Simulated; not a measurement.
# TePd (P6_3/mmc): Migdal–Eliashberg transition temperature, part 2 of 2

Aim: the phonon-mediated transition temperature of TePd (P6_3/mmc) at ambient pressure, over a range of μ*. The cell shown first is a relaxed one, from steps not shown here.

DFT PBEsol, scalar-relativistic, plane waves, PAW; PAW set soft_1.

So far, log mean phonon energy ħω_log (meV): step 2 (resistivity: q 3×3×2, k 9×9×6, scattering 12×12×8) 9.78; step 3 (scattering mesh 18×18×12) 9.69.

## 4. Electron–phonon run: q 3×3×2, k 15×15×10, scattering 24×24×12

The next rung changes the k mesh of the density and its response; the scattering mesh, which samples the Fermi surface.

Contents of input.yaml:

```yaml
crystal:
  lattice:
    - [4.1571954573, 0.0, 0.0]
    - [-2.0785977286, 3.6002368745, 0.0]
    - [0.0, 0.0, 5.6118397894]
  atoms:
    - { symbol: Te, position: [0.3333333333, 0.6666666667, 0.25] }
    - { symbol: Te, position: [0.6666666667, 0.3333333333, 0.75] }
    - { symbol: Pd, position: [0.0, 0.0, 0.0] }
    - { symbol: Pd, position: [0.0, 0.0, 0.5] }
kpoints:
  mp_grid: { grid: [15, 15, 10] }
hamiltonian:
  xc: pbesol
  pseudopotentials: { kind: paw, paw: { folder: soft_1 }, xc_functional: pbe }
scf:
  occupations: { method: methfessel_paxton, width: 0.2 }
output:
  eigenvalues: true
phonons:
  method: dfpt
  qmesh: [3, 3, 2]
  temperatures: { t_max: 1000, t_step: 50 }
  qpath:
    path:
      - [[0.0, 0.0, 0.0], [0.5, 0.0, 0.0], [0.33333333, 0.33333333, 0.0], [0.0, 0.0, 0.0], [0.0, 0.0, 0.5], [0.5, 0.0, 0.5], [0.33333333, 0.33333333, 0.5], [0.0, 0.0, 0.5]]
      - [[0.5, 0.0, 0.5], [0.5, 0.0, 0.0]]
    npoints: 6
  electrical_resistivity:
    mesh: [24, 24, 12]
    temperatures: [20.0, 50.0, 80.0, 100.0, 150.0, 200.0, 273.0, 300.0, 400.0, 500.0, 600.0, 800.0]
  superconductivity: { mesh: [24, 24, 12] }
```

Command:

```console
> dft run input.yaml --threads 16 --pin off --max-ram 92160MiB --backend cuda --events-out ev --progress --plain --runs-dir out --max-vram 78GiB
```

Numbers of over 12 decimals in the logs are rounded to 6 here.

Log:

```text
[...]
Crystal: 4 atoms, lattice volume = 83.992 Å³
Basis set: ecut = 420 eV, 1633 PW (Γ), exchange–correlation on 60×60×80 points (8 copies of the dense FFT grid, shifted against one another)
Bands: 41, of which v1, the nominal top of the filled ones, is band 34 counted from 1 (33 counted from 0)
Symmetry: 24 space group operations
k-points: 162 of 2250
[...]
SCF iter   1: F=—  HF=-27622.793448 eV  |F-HF|=—  |Δ(HF+E_count)|=         —  Δρ=1.47e-1  dr2=2.65e1  ethr=3.10e-3  ⟨swp⟩=8.6  Hψ=30038  notcnv=0
[...]
SCF iter   2: F=—  HF=-27619.072131 eV  |F-HF|=—  |Δ(HF+E_count)|=    3.72e0  S|Δr|=    0.00e0  Δρ=6.06e-2  dr2=5.16e0  ethr=3.10e-3  ⟨swp⟩=2.7  Hψ=14576  notcnv=0  defer=162
[...]
SCF iter  12: F=-27618.124661 eV  HF=-27618.124661 eV  |F-HF|=7.28e-12  |Δ(HF+E_count)|=  1.82e-11  S|Δr|=    0.00e0  Δρ=7.12e-8  dr2=3.75e-12  ethr=1.00e-12  ⟨swp⟩=13.4  Hψ=36621  notcnv=0
SCF 1 converged in 12 iterations: F = -27618.124661 eV  dr2 = 3.75e-12
[...]
SCF iter   2: F=—  HF=-27618.124661 eV  |F-HF|=—  |Δ(HF+E_count)|=   3.04e-4  S|Δr|=    0.00e0  Δρ=4.27e-7  dr2=9.53e-11  ethr=1.00e-12  ⟨swp⟩=4.0  Hψ=20191  notcnv=0
[...]
SCF 2 converged in 5 iterations: F = -27618.124661 eV  dr2 = 3.60e-12
[...]
SCF 3 converged in 12 iterations: F = -27618.124661 eV  dr2 = 3.78e-12
[...]
SCF converged after 12 iterations
[...]
vibrations of 18 cells: unjudged by the run; compare a larger repeat
[...]
--- Superconductivity: potentials and phonons of a 3×3×2 supercell ---
           mesh         λ    ħω_log (meV)  μ* declared at (meV)
       24×24×12    0.6104           9.680               11.432
        12×12×6    0.5642           9.767               11.486
          6×6×3    0.4285           9.501               11.223
  λ by the species' shares of the modes' patterns: Te 0.3096, Pd 0.3008
[...]
0.08      3.288         3.398         3.175         3.191         3.299         3.311          3.308
      0.10      2.705         2.786         2.540         2.551         2.662         2.670          2.668
      0.12      2.171         2.231         1.983         1.990         2.101         2.105          2.104
      0.13      1.925         1.976         1.734         1.739         1.849         1.851          1.852
      0.14      1.693         1.736         1.505         1.508         1.616         1.617          1.618
      0.16      1.275         1.305         1.104         1.104         1.207         1.206          1.208
      0.20      0.628         0.641         0.523         0.521         0.603         0.600          0.605
[...]
vibrations of 18 cells: unjudged by the run; compare a larger repeat
[...]
```

Elapsed: 1.9 min, on 1 × NVIDIA GB200 with 16 threads of Arm Neoverse V2, shared host; peak memory 8 GiB; 20 min of CPU time.

This step gave:

* zero point energy: 0.07953 eV/cell
* highest frequency, solved or plainly interpolated: 195.8 cm⁻¹
* Debye temperature (second moment): 211 K
* resistivity at 300 K: 23.05 μΩ cm, mean of the axes
* coupling constant λ: 0.6104
* density of states at the Fermi level: 1.117 states/eV a spin and cell
* log mean phonon energy ħω_log: 9.68 meV
* transport coupling constant λ_tr: 0.6433, 0.6433, 0.6972 (xx, yy, zz)
* Drude plasma energy: 5.326, 5.326, 6.685 eV (xx, yy, zz)
* resistivity times mean free path: 13.6, 13.6, 8.095 × 10⁻¹⁶ Ω m² (xx, yy, zz)

Transition temperatures:

```tsv
μ*	McMillan Tc (K)	Allen–Dynes Tc (K)	isotropic Fermi-surface Tc (K)	isotropic full bandwidth Tc (K)	anisotropic Fermi-surface Tc (K)	anisotropic full bandwidth Tc (K)	anisotropic narrow window Tc (K)
0.08	3.29	3.4	3.17	3.19	3.3	3.31	3.31
0.1	2.7	2.79	2.54	2.55	2.66	2.67	2.67
0.12	2.17	2.23	1.98	1.99	2.1	2.1	2.1
0.13	1.93	1.98	1.73	1.74	1.85	1.85	1.85
0.14	1.69	1.74	1.5	1.51	1.62	1.62	1.62
0.16	1.28	1.3	1.1	1.1	1.21	1.21	1.21
0.2	0.628	0.641	0.523	0.521	0.603	0.6	0.605
```

The Eliashberg function α²F has structure finer than the step of the table below, so its rows give means over 0.5 meV, whole bins alone (the curve runs from 0.095 to 24.2 meV). Peaks (meV: height): α²F 6.93: 0.373, 9.59: 0.315, 11.30: 0.230, 13.01: 0.357, 14.52: 0.538, 17.56: 0.297, 18.51: 0.198; α²F tr 6.93: 0.419, 9.59: 0.321, 11.30: 0.281, 13.01: 0.399, 14.52: 0.618, 17.56: 0.316, 18.51: 0.219.

Table of Eliashberg function α²F by phonon energy; means over each step:

```tsv
phonon energy (meV)	α²F	α²F tr
0.5	6.2e-5	4.5e-5
1.0	7.1e-4	3.6e-4
1.5	0.00187	0.00109
2.0	0.00320	0.00231
2.5	0.00523	0.00431
3.0	0.00875	0.00779
3.5	0.0145	0.0135
4.0	0.0260	0.0257
4.5	0.0560	0.0586
5.0	0.0854	0.0913
5.5	0.0999	0.108
6.0	0.122	0.131
6.5	0.214	0.236
7.0	0.335	0.369
7.5	0.282	0.295
8.0	0.230	0.232
8.5	0.177	0.170
9.0	0.216	0.230
9.5	0.262	0.276
10.0	0.143	0.145
10.5	0.0825	0.0971
11.0	0.137	0.167
11.5	0.179	0.215
12.0	0.206	0.249
12.5	0.308	0.365
13.0	0.317	0.367
13.5	0.243	0.286
14.0	0.319	0.361
14.5	0.473	0.535
15.0	0.406	0.447
15.5	0.256	0.267
16.0	0.141	0.135
16.5	0.160	0.154
17.0	0.193	0.197
17.5	0.236	0.251
18.0	0.101	0.110
18.5	0.140	0.154
19.0	0.0475	0.0517
19.5	0.0259	0.0280
20.0	0.0229	0.0250
20.5	0.0215	0.0236
21.0	0.0213	0.0234
21.5	0.0212	0.0233
22.0	0.0213	0.0235
22.5	0.0221	0.0249
23.0	0.0256	0.0291
23.5	0.0305	0.0343
```

The Eliashberg function α²F has structure finer than the step of the table below, so its rows give means over 0.5 meV, whole bins alone (the curve runs from 0.095 to 24.2 meV). Peaks (meV: height): α²F 6.93: 0.373, 9.59: 0.315, 11.30: 0.230, 13.01: 0.357, 14.52: 0.538, 17.56: 0.297, 18.51: 0.198; Te 6.93: 0.172, 9.59: 0.140, 12.44: 0.169, 14.52: 0.271, 17.56: 0.195, 18.51: 0.152; Pd 6.93: 0.201, 9.59: 0.175, 11.30: 0.154, 13.01: 0.208, 14.52: 0.267, 17.56: 0.102.

Eliashberg function α²F against phonon energy; means over each step:

```tsv
phonon energy (meV)	α²F	Te	Pd
0.5	6.2e-5	4.5e-5	4.5e-5
1.0	7.1e-4	3.8e-4	3.6e-4
1.5	0.00187	1.0e-3	8.8e-4
2.0	0.00320	0.00173	0.00145
2.5	0.00523	0.00283	0.00239
3.0	0.00875	0.00467	0.00409
3.5	0.0145	0.00768	0.00684
4.0	0.0260	0.0133	0.0128
4.5	0.0560	0.0264	0.0297
5.0	0.0854	0.0394	0.0460
5.5	0.0999	0.0471	0.0529
6.0	0.122	0.0583	0.0634
6.5	0.214	0.0991	0.115
7.0	0.335	0.154	0.181
7.5	0.282	0.134	0.148
8.0	0.230	0.121	0.110
8.5	0.177	0.0995	0.0777
9.0	0.216	0.126	0.0906
9.5	0.262	0.125	0.137
10.0	0.143	0.0599	0.0834
10.5	0.0825	0.0336	0.0489
11.0	0.137	0.0482	0.0889
11.5	0.179	0.0610	0.118
12.0	0.206	0.0974	0.108
12.5	0.308	0.153	0.155
13.0	0.317	0.141	0.176
13.5	0.243	0.130	0.113
14.0	0.319	0.192	0.127
14.5	0.473	0.245	0.228
15.0	0.406	0.237	0.169
15.5	0.256	0.177	0.0797
16.0	0.141	0.0915	0.0496
16.5	0.160	0.0986	0.0615
17.0	0.193	0.120	0.0727
17.5	0.236	0.153	0.0828
18.0	0.101	0.0654	0.0354
18.5	0.140	0.104	0.0363
19.0	0.0475	0.0311	0.0165
19.5	0.0259	0.0125	0.0134
20.0	0.0229	0.00886	0.0141
20.5	0.0215	0.00667	0.0148
21.0	0.0213	0.00536	0.0160
21.5	0.0212	0.00449	0.0168
22.0	0.0213	0.00375	0.0175
22.5	0.0221	0.00330	0.0188
23.0	0.0256	0.00316	0.0225
23.5	0.0305	0.00351	0.0269
```

Anisotropic full-bandwidth solution, weighted at the Fermi level. Gaps:

```tsv
mu*	T (K)	mean gap (meV)	5 % (meV)	95 % (meV)	mean Z
0.1	0.667	0.404	0.331	0.478	1.61
0.1	1.33	0.387	0.316	0.457	1.61
0.1	2	0.313	0.256	0.37	1.61
0.1	2.4	0.212	0.174	0.251	1.61
0.13	0.463	0.277	0.221	0.332	1.61
0.13	0.926	0.264	0.211	0.317	1.61
0.13	1.39	0.214	0.17	0.256	1.61
0.13	1.67	0.145	0.116	0.174	1.61
0.16	0.301	0.178	0.138	0.217	1.61
0.16	0.603	0.17	0.131	0.207	1.61
0.16	0.904	0.137	0.106	0.167	1.61
0.16	1.09	0.0928	0.0719	0.113	1.61
```

Table of dTc/da2F by phonon energy:

```tsv
phonon energy (meV)	dTc/da2F (K/meV)
1	5.18
2	5.10
3	4.51
4	3.97
5	3.53
6	3.16
7	2.87
8	2.61
9	2.39
10	2.20
11	2.05
12	1.90
13	1.77
14	1.67
15	1.56
16	1.47
17	1.39
18	1.31
19	1.24
20	1.18
21	1.13
22	1.08
23	1.02
24	0.978
```

The share of the Fermi-level states by lambda of a state:

```tsv
lambda of a state	share of the Fermi-level states
0.382	0.0033
0.403	0.0042
0.424	0.0055
0.445	0.0058
0.466	0.0049
0.487	0.0526
0.509	0.0465
0.530	0.0692
0.551	0.110
0.572	0.0654
0.593	0.0882
0.614	0.122
0.636	0.0768
0.657	0.127
0.678	0.0441
0.699	0.0543
0.720	0.0537
0.741	0.0281
0.762	0.0292
0.784	0.0073
0.805	4.0e-4
0.826	3.0e-4
0.847	0
0.868	9.0e-4
```

## 5. What came out

```
meshes                                 : q 3×3×2, k 15×15×10, scattering 24×24×12
coupling constant λ                    : 0.610
log mean phonon energy ħω_log          : 9.68 meV
Allen–Dynes Tc at μ* = 0.1             : 2.79 K
Allen–Dynes Tc at μ* = 0.13            : 1.98 K
anisotropic Eliashberg Tc at μ* = 0.1  : 2.67 K
anisotropic Eliashberg Tc at μ* = 0.13 : 1.85 K
```

What this shows: In the last run (PBEsol, q 3×3×2, k 15×15×10, scattering 24×24×12), with λ = 0.61 and ħω_log = 9.68 meV, Tc at μ* = 0.13 is 1.9 K by McMillan's formula, 2.0 K by Allen and Dynes's and 1.9 K by the anisotropic Eliashberg equations. Raising μ* from 0.10 to 0.16 lowers the Allen–Dynes value from 2.8 to 1.3 K. The mean gap at a quarter of Tc gives 2Δ/k_B Tc = 3.48, against 3.53 in weak-coupling theory. The gap spreads from 0.22 to 0.33 meV over nine tenths of the Fermi surface. By the run's own test λ is not converged in the fine mesh: it moves by 8 % between the two finest, and by up to 38 % in the other runs. The run's transport test calls it not converged in the mesh; ρ(300 K) moves by 7 % in the component that moves most. λ of these runs moves by 5 to 38 % between their two finest meshes, and Tc by more, so small gaps between the runs or to the measured value rank nothing. Over the runs, λ takes the values 0.875, 0.649 and 0.610, in the order shown. μ* is a typed number, phonons are harmonic, and spin fluctuations are left out; at μ* = 0.13 McMillan's formula turns 1 % in λ into about 3.6 % in Tc.

Calculation against experiment:

```
                                                   quantity  measured  Allen–Dynes, PBEsol, q 3×3×2, fine 12×12×8  Eliashberg, PBEsol, q 3×3×2, fine 12×12×8  Allen–Dynes, PBEsol, q 3×3×2, fine 18×18×12  Eliashberg, PBEsol, q 3×3×2, fine 18×18×12  Allen–Dynes, PBEsol, q 3×3×2, fine 24×24×12  Eliashberg, PBEsol, q 3×3×2, fine 24×24×12
superconducting transition temperature (μ* = 0.13) (kelvin)      4.61                              5.49 (+19.1 %)                             5.56 (+20.6 %)                               2.45 (-46.9 %)                              2.30 (-50.1 %)                               1.98 (-57.0 %)                              1.85 (-59.9 %)
```

Measured values from arxiv:2408.06424 (2024).

How well it matches: For the superconducting transition temperature, of the levels listed nearest comes Allen–Dynes, PBEsol, q 3×3×2, fine 12×12×8 (+19.1 %, fair agreement) and farthest Eliashberg, PBEsol, q 3×3×2, fine 24×24×12 (-59.9 %, a clear miss). Limits of convergence are named above.

[Logs are printed without paths, hosts, clocks, repeated set-up lines and the standing remarks that a program may print on its own settings, such as how far it seeks lower states.]

[Hosts, paths, dates, database ids (printed as entryN), source tags and the programs' standing remarks are cut or masked in the printed files.]
